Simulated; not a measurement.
# BiPO4 (P2_1/m): the host for defect calculations, part 2 of 3

Aim: the runs on the perfect crystal BiPO4 (P2_1/m) that a defect calculation needs first.

Plane-wave PAW DFT, PBEsol; relaxation of the host's cell and atoms (the session's first sound run).

So far: Starting point; Host cell relaxation.

## 3. Dielectric tensors of the host

The response to a uniform electric field gives the electronic dielectric tensor.

This step: plane-wave PAW DFPT, PBEsol; dielectric tensors, Born charges and zone-centre modes of the host.

eps/input.yaml reads:

```yaml
crystal:
  lattice:
    - [4.7219534686, 0.0, -0.0240187853]
    - [0.0, 7.1984227149, 0.0]
    - [-0.4297268048, 0.0, 4.7106718229]
  atoms:
    - { symbol: Bi, position: [0.1361467365, 0.75, 0.1335743561] }
    - { symbol: Bi, position: [0.8638532635, 0.25, 0.8664256439] }
    - { symbol: P, position: [0.6591961453, 0.75, 0.6541582834] }
    - { symbol: P, position: [0.3408038547, 0.25, 0.3458417166] }
    - { symbol: O, position: [0.8128863393, 0.5818098641, 0.810014224] }
    - { symbol: O, position: [0.3060409736, 0.25, 0.6668842184] }
    - { symbol: O, position: [0.1871136607, 0.0818098641, 0.189985776] }
    - { symbol: O, position: [0.1871136607, 0.4181901359, 0.189985776] }
    - { symbol: O, position: [0.8128863393, 0.9181901359, 0.810014224] }
    - { symbol: O, position: [0.6939590264, 0.75, 0.3331157816] }
    - { symbol: O, position: [0.3366843072, 0.75, 0.6823871015] }
    - { symbol: O, position: [0.6633156928, 0.25, 0.3176128985] }
basis:
  ecutwfc: 420
hamiltonian:
  xc: pbesol
kpoints:
  mp_grid: { grid: [5, 4, 5] }
scf:
  occupations: { method: fixed }
  max_iter: 100
phonons:
  method: dfpt
  dielectric: true
  rigid_motions: translations
```

Run with:

```sh
$ dft run input.yaml --threads 4 --pin off --max-ram 13189MiB --backend cpu --events-out ev --progress --plain --runs-dir out
```

Numbers of over 12 decimals in the logs are rounded to 6 here.

Output:

```text
[...]
Crystal: 12 atoms, lattice volume = 160.044 Å³
Basis set: ecut = 420 eV, 3109 PW (Γ), exchange–correlation on 64×100×64 points (8 copies of the dense FFT grid, shifted against one another)
Bands: 56, of which v1, the nominal top of the filled ones, is band 44 counted from 1 (43 counted from 0)
Symmetry: 4 space group operations
k-points: 51 of 100 (irreducible under 1 space group operation, time reversal used)
[...]
SCF iter   1: F=—  HF=-30454.502846 eV  |F-HF|=—  |Δ(HF+E_count)|=         —  Δρ=1.40e-2  dr2=2.58e-1  ethr=1.77e-3  ⟨swp⟩=5.0  Hψ=11277  notcnv=0  defer=439
[...]
SCF iter  11: F=-30454.433749 eV  HF=-30454.433749 eV  |F-HF|=0.00e0  |Δ(HF+E_count)|=  8.37e-11  Δρ=1.51e-7  dr2=2.60e-11  ethr=1.00e-12  ⟨swp⟩=19.6  Hψ=22096  notcnv=0
SCF 1 converged in 11 iterations: F = -30454.433749 eV  dr2 = 2.60e-11
[...]
NSCF: frozen V_eff on 8 k-points
DFPT response loops at Γ: preconditioner auto → Resta (q_TF=auto, 2.469 Å⁻¹)  ε∞=3.9 (no band partly filled); β = 1.00, the filter's whole step (`scf.mixing.beta` (0.50) is not read by the response loops at its default; [...]
── the response to a field inside a basis, on 6×4×6 k-points: an SCF that follows is theirs, and a resumed run solves both again ──
Bands: 45, of which v1, the nominal top of the filled ones, is band 44 counted from 1 (43 counted from 0)
k-points: 36 of 144
[...]
Eigensolver: Dense (36 Hₖ)
SCF iter   1: F=—  HF=-30454.198673 eV  |F-HF|=—  |Δ(HF+E_count)|=         —  Δρ=5.35e-4  dr2=1.19e-4  ethr=1.00e-1
[...]
SCF iter   5: F=-30454.198820 eV  HF=-30454.198820 eV  |F-HF|=6.64e-9  |Δ(HF+E_count)|=   3.72e-7  Δρ=5.49e-6  dr2=4.90e-8  ethr=3.50e-10
SCF 1 converged in 5 iterations: F = -30454.198820 eV  dr2 = 4.90e-8
[...]
SCF converged after 11 iterations
Free energy (F): -30454.433749 eV
[...]
Internal energy: -30454.433749 eV  (E = F + TS)
E sigma→0 (E₀):  -30454.433749 eV
Fermi energy:    6.549545 eV
[...]
--- Band table (eV; the first three rows and the last of 51) ---
[...]
[... further k-points left out ...]
--- Phonons (Γ-DFPT): 15 representative perturbations + reference, on 51 of 100 k-points (Σ response iterations 58) ---
  k mesh reduced under 1 symmetry operation, with k and −k counted as one. Each operation leaves every solved perturbation unchanged. A smaller set is not considered because the run solves the response to a homogeneous field
  ASR residual: 1.545e-4 → 0.000e0 eV/Å²; symmetrization residual: 6.446e-6 eV/Å²
  ASR residual per site (eV/Å²): 4.54e-5 4.54e-5 2.09e-5 2.09e-5 1.16e-4 9.44e-5 1.16e-4 1.16e-4 1.16e-4 9.44e-5 1.54e-4 1.54e-4
  Γ frequencies (cm⁻¹): 0.00 0.00 0.00 14.31 70.74 74.74 77.87 102.37 106.17 128.42 136.18 145.10 170.84 187.87 188.52 191.91 198.87 265.50 319.16 320.38 463.99 477.96 493.95 498.24 500.57 534.51 575.84 576.78 904.39 919.09 928.66 931.83 992.61 999.88 1013.98 [...]
  ε∞ (high-frequency dielectric tensor):
        4.412015     0.000000     0.015497
        0.000000     4.080264     0.000000
        0.015497     0.000000     4.449063
  ε⁰ (static dielectric tensor: ions relaxed, cell fixed):
       43.128080    -0.000000   -29.930062
       -0.000000    29.240349     0.000000
      -29.930062     0.000000    48.648876
  ε⁰ − ε∞ (ionic part):
       38.716065    -0.000000   -29.945559
       -0.000000    25.160085     0.000000
      -29.945559     0.000000    44.199813
  softest optical mode at Γ: 14.31 cm⁻¹; the repairs (sum rule, projections) moved no ω² at Γ by more than (2.60 cm⁻¹)²
  Born effective charges Z* (e; rows j = field, columns β = displacement):
    site 0:
         4.87144    0.00000    0.05575
         0.00000    5.04602    0.00000
         0.04063    0.00000    4.95565
    site 1:
         4.87144    0.00000    0.05575
         0.00000    5.04602    0.00000
         0.04063    0.00000    4.95565
    site 2:
         4.19481    0.00000    0.28325
         0.00000    3.13297    0.00000
         0.35422    0.00000    4.25504
    site 3:
         4.19481    0.00000    0.28325
         0.00000    3.13297    0.00000
         0.35422    0.00000    4.25504
    site 4:
        -1.61385    0.31396   -0.77089
         0.24572   -3.26741    0.29675
        -0.79156    0.35795   -1.77440
    site 5:
        -2.88593    0.00000    0.46709
         0.00000   -0.82166   -0.00000
         0.83189   -0.00000   -2.85601
    site 6:
        -1.61385   -0.31396   -0.77089
        -0.24572   -3.26741   -0.29675
        -0.79156   -0.35795   -1.77440
    site 7:
        -1.61385    0.31396   -0.77089
         0.24572   -3.26741    0.29675
        -0.79156    0.35795   -1.77440
    site 8:
        -1.61385   -0.31396   -0.77089
        -0.24572   -3.26741   -0.29675
        -0.79156   -0.35795   -1.77440
    site 9:
        -2.88593    0.00000    0.46709
         0.00000   -0.82166   -0.00000
         0.83189   -0.00000   -2.85601
    site 10:
        -2.95262    0.00000    0.73569
[...]
site 11:
[...]
Z* charge neutrality: 1.557e-2 e pre-enforcement
  solved inside a basis spanned on kpoints, on 6×4×6 k-points, its susceptibility summed on 10×6×10: ε∞ is read to err by 2.2e-2, Z* by 2.6e-2 e (field_mesh: kpoints solves on kpoints); Z* is corrected for what the basis lacks
  optical modes at Γ without the LO–TO term, one row a degenerate level:
      ω (cm⁻¹)  modes    IR ((D/Å)²/amu)
[...]
optical modes at Γ + LO–TO along q̂ = [1.0000, 0.0000, 0.0000]:
      ω (cm⁻¹)  modes    IR ((D/Å)²/amu)
[...]
optical modes at Γ + LO–TO along q̂ = [0.0000, 1.0000, 0.0000]:
      ω (cm⁻¹)  modes    IR ((D/Å)²/amu)
[...]
optical modes at Γ + LO–TO along q̂ = [0.0000, 0.0000, 1.0000]:
      ω (cm⁻¹)  modes    IR ((D/Å)²/amu)
[...]
506.08      1             8.9177
        534.51      1             0.0000
        576.78      1             0.0000
        609.49      1            21.1257
        904.39      1            60.3088
        919.71      1             1.3186
        928.66      1             0.0000
        931.83      1             0.0000
        992.61      1             0.0000
       1013.09      1            58.1410
       1013.98      1             0.0000
       1107.07      1            72.6866
```

The job ended after 5.7 min (4 threads of Arm Neoverse V1, shared host; peak memory 2.4 GiB).

The column dr2 measures how far the density is from self-consistency, as an energy; F and HF (Harris–Foulkes) agree once it is small.

Electronic dielectric tensor:

```
4.41 0.00 0.02
0.00 4.08 0.00
0.02 0.00 4.45
```

Static dielectric tensor:

```
 43.13   0.00 -29.93
  0.00  29.24   0.00
-29.93   0.00  48.65
```

The principal values of the electronic dielectric tensor are 4.08, 4.41 and 4.45. The principal values of the static dielectric tensor are 15.83, 29.24 and 75.95.

## 4. Primitive cell on a dense mesh

A dense mesh gives the host's converged energy, against which the supercell's sampling is tested.

This step: plane-wave PAW DFT, PBEsol; single point of the host's primitive cell on a dense mesh.

dense/input.yaml, as its differences from eps/input.yaml of step 3:

```diff
@@ -20,2 +20,3 @@
   ecutwfc: 420
+  xc_grid: 2
 hamiltonian:
@@ -23,9 +24,5 @@
 kpoints:
-  mp_grid: { grid: [5, 4, 5] }
+  mp_grid: { grid: [6, 4, 6] }
 scf:
-  occupations: { method: fixed }
-  max_iter: 100
-phonons:
-  method: dfpt
-  dielectric: true
-  rigid_motions: translations
+  occupations: { method: fermi_dirac, width: 0.01 }
+  max_iter: 80
```

Output:

```text
[...]
Crystal: 12 atoms, lattice volume = 160.044 Å³
Basis set: ecut = 420 eV, 3109 PW (Γ), exchange–correlation on 64×100×64 points (8 copies of the dense FFT grid, shifted against one another)
Bands: 56, of which v1, the nominal top of the filled ones, is band 44 counted from 1 (43 counted from 0)
Symmetry: 4 space group operations
[...]
k-points: 60 of 144
[...]
SCF iter   1: F=—  HF=-30454.501925 eV  |F-HF|=—  |Δ(HF+E_count)|=         —  Δρ=1.40e-2  dr2=2.56e-1  ethr=1.77e-3  ⟨swp⟩=8.1  Hψ=16014  notcnv=0  defer=46
[...]
SCF iter   7: F=-30454.433425 eV  HF=-30454.433424 eV  |F-HF|=1.59e-7  |Δ(HF+E_count)|=   1.76e-6  Δρ=7.14e-6  dr2=1.08e-7  ethr=1.82e-10  ⟨swp⟩=3.0  Hψ=7493  notcnv=0
SCF 1 converged in 7 iterations: F = -30454.433425 eV  dr2 = 1.08e-7
[...]
SCF converged after 7 iterations
Free energy (F): -30454.433425 eV
[...]
Internal energy: -30454.433425 eV  (E = F + TS)
E sigma→0 (E₀):  -30454.433425 eV
Fermi energy:    8.525183 eV
[...]
```

It took 6.3 s on 4 threads; peak memory 0.71 GiB; 25 s of CPU time.

## 5. Self-consistent run

This step: plane-wave PAW DFT, PBEsol; single point of the defect-free supercell, a test of its k-points.

System of this step: BiPO4 (P2_1/m). Symmetry: P2_1/m, No. 11, monoclinic system. The conventional cell has a = 4.722 Å, b = 7.198 Å, c = 4.730 Å, α = 90.00°, β = 95.50°, γ = 90.00°. Nearest to Bi lie 8 O at 2.37 to 2.71 Å. Nearest to P lie 4 O at 1.54 to 1.56 Å. O has 1 P at 1.56 Å and 2 Bi at 2.39 to 2.41 Å nearest. Nearest to O lie 1 P at 1.54 Å and 2 Bi at 2.37 to 2.71 Å. O has 1 P at 1.54 Å and 2 Bi at 2.42 to 2.68 Å nearest. Farther neighbours and most contacts between anions are not listed.

pristine.sampling/input.yaml reads:

```yaml
crystal:
  lattice:
    - [-0.4297268048, 7.1984227149, 4.7106718229]
    - [4.2922266638, 0.0, 4.6866530376]
    - [4.7219534686, 7.1984227149, -0.0240187853]
  atoms:
    - { symbol: Bi, position: [0.3737138098, 0.7598605463, 0.3762861902] }
    - { symbol: Bi, position: [0.8737138098, 0.2598605463, 0.8762861902] }
    - { symbol: Bi, position: [0.1262861902, 0.7401394537, 0.1237138098] }
    - { symbol: Bi, position: [0.6262861902, 0.2401394537, 0.6237138098] }
    - { symbol: P, position: [0.372481069, 0.2816772144, 0.377518931] }
    - { symbol: P, position: [0.872481069, 0.7816772144, 0.877518931] }
    - { symbol: P, position: [0.127518931, 0.2183227856, 0.122481069] }
    - { symbol: P, position: [0.627518931, 0.7183227856, 0.622481069] }
    - { symbol: O, position: [0.2894688744, 0.5205453496, 0.2923409897] }
    - { symbol: O, position: [0.7894688744, 0.0205453496, 0.7923409897] }
    - { symbol: O, position: [0.3054216224, 0.361462596, 0.9445783776] }
    - { symbol: O, position: [0.8054216224, 0.861462596, 0.4445783776] }
    - { symbol: O, position: [0.0423409897, 0.1476447863, 0.0394688744] }
    - { symbol: O, position: [0.5423409897, 0.6476447863, 0.5394688744] }
    - { symbol: O, position: [0.2105311256, 0.9794546504, 0.2076590103] }
    - { symbol: O, position: [0.7105311256, 0.4794546504, 0.7076590103] }
    - { symbol: O, position: [0.4576590103, 0.3523552137, 0.4605311256] }
    - { symbol: O, position: [0.9576590103, 0.8523552137, 0.9605311256] }
    - { symbol: O, position: [0.1945783776, 0.138537404, 0.5554216224] }
    - { symbol: O, position: [0.6945783776, 0.638537404, 0.0554216224] }
    - { symbol: O, position: [0.0478513971, 0.6345357044, 0.7021486029] }
    - { symbol: O, position: [0.5478513971, 0.1345357044, 0.2021486029] }
    - { symbol: O, position: [0.4521486029, 0.8654642956, 0.7978513971] }
    - { symbol: O, position: [0.9521486029, 0.3654642956, 0.2978513971] }
basis:
  ecutwfc: 420
  xc_grid: 2
hamiltonian:
  xc: pbesol
kpoints:
  mp_grid: { grid: [1, 1, 1], shift: [0.25, 0.25, 0.25] }
scf:
  occupations: { method: fermi_dirac, width: 0.01 }
  max_iter: 80
```

Output:

```text
[...]
Crystal: 24 atoms, lattice volume = 320.089 Å³
Basis set: ecut = 420 eV, 6269 PW (Γ), exchange–correlation on 120×90×120 points (8 copies of the dense FFT grid, shifted against one another)
Bands: 112, of which v1, the nominal top of the filled ones, is band 88 counted from 1 (87 counted from 0)
Symmetry: 4 space group operations
k-points: 1
[...]
SCF iter   1: F=—  HF=-60910.625132 eV  |F-HF|=—  |Δ(HF+E_count)|=         —  Δρ=1.82e-2  dr2=8.47e-1  ethr=1.77e-3  ⟨swp⟩=7.0  Hψ=525  notcnv=0  defer=4
[...]
SCF iter   7: F=-60910.396809 eV  HF=-60910.396809 eV  |F-HF|=3.32e-7  |Δ(HF+E_count)|=   2.94e-6  Δρ=9.99e-6  dr2=3.08e-7  ethr=1.82e-10  ⟨swp⟩=4.0  Hψ=288  notcnv=0
SCF 1 converged in 7 iterations: F = -60910.396809 eV  dr2 = 3.08e-7
[...]
SCF converged after 7 iterations
Free energy (F): -60910.396809 eV
[...]
Internal energy: -60910.396809 eV  (E = F + TS)
E sigma→0 (E₀):  -60910.396809 eV
Fermi energy:    8.759325 eV
[...]
```

Run time: 0.99 s. Hardware: 4 threads; peak memory 0.51 GiB; 3.4 s of CPU time.

Numbers from this step:

* energy over dense mesh: -0.06375 eV/atom

(Part 2 of 3 ends here.)

[Logs are printed without paths, hosts, clocks, repeated set-up lines and the standing remarks that a program may print on its own settings, such as how far it seeks lower states.]

[Hosts, paths, dates, database ids (printed as entryN), source tags and the programs' standing remarks are cut or masked in the printed files.]

[Runs of the host that timed out are not shown.]

[For some hosts the program warned that the k-mesh of the response run may be too coarse for force constants and the static dielectric constant; such warnings are not always shown.]
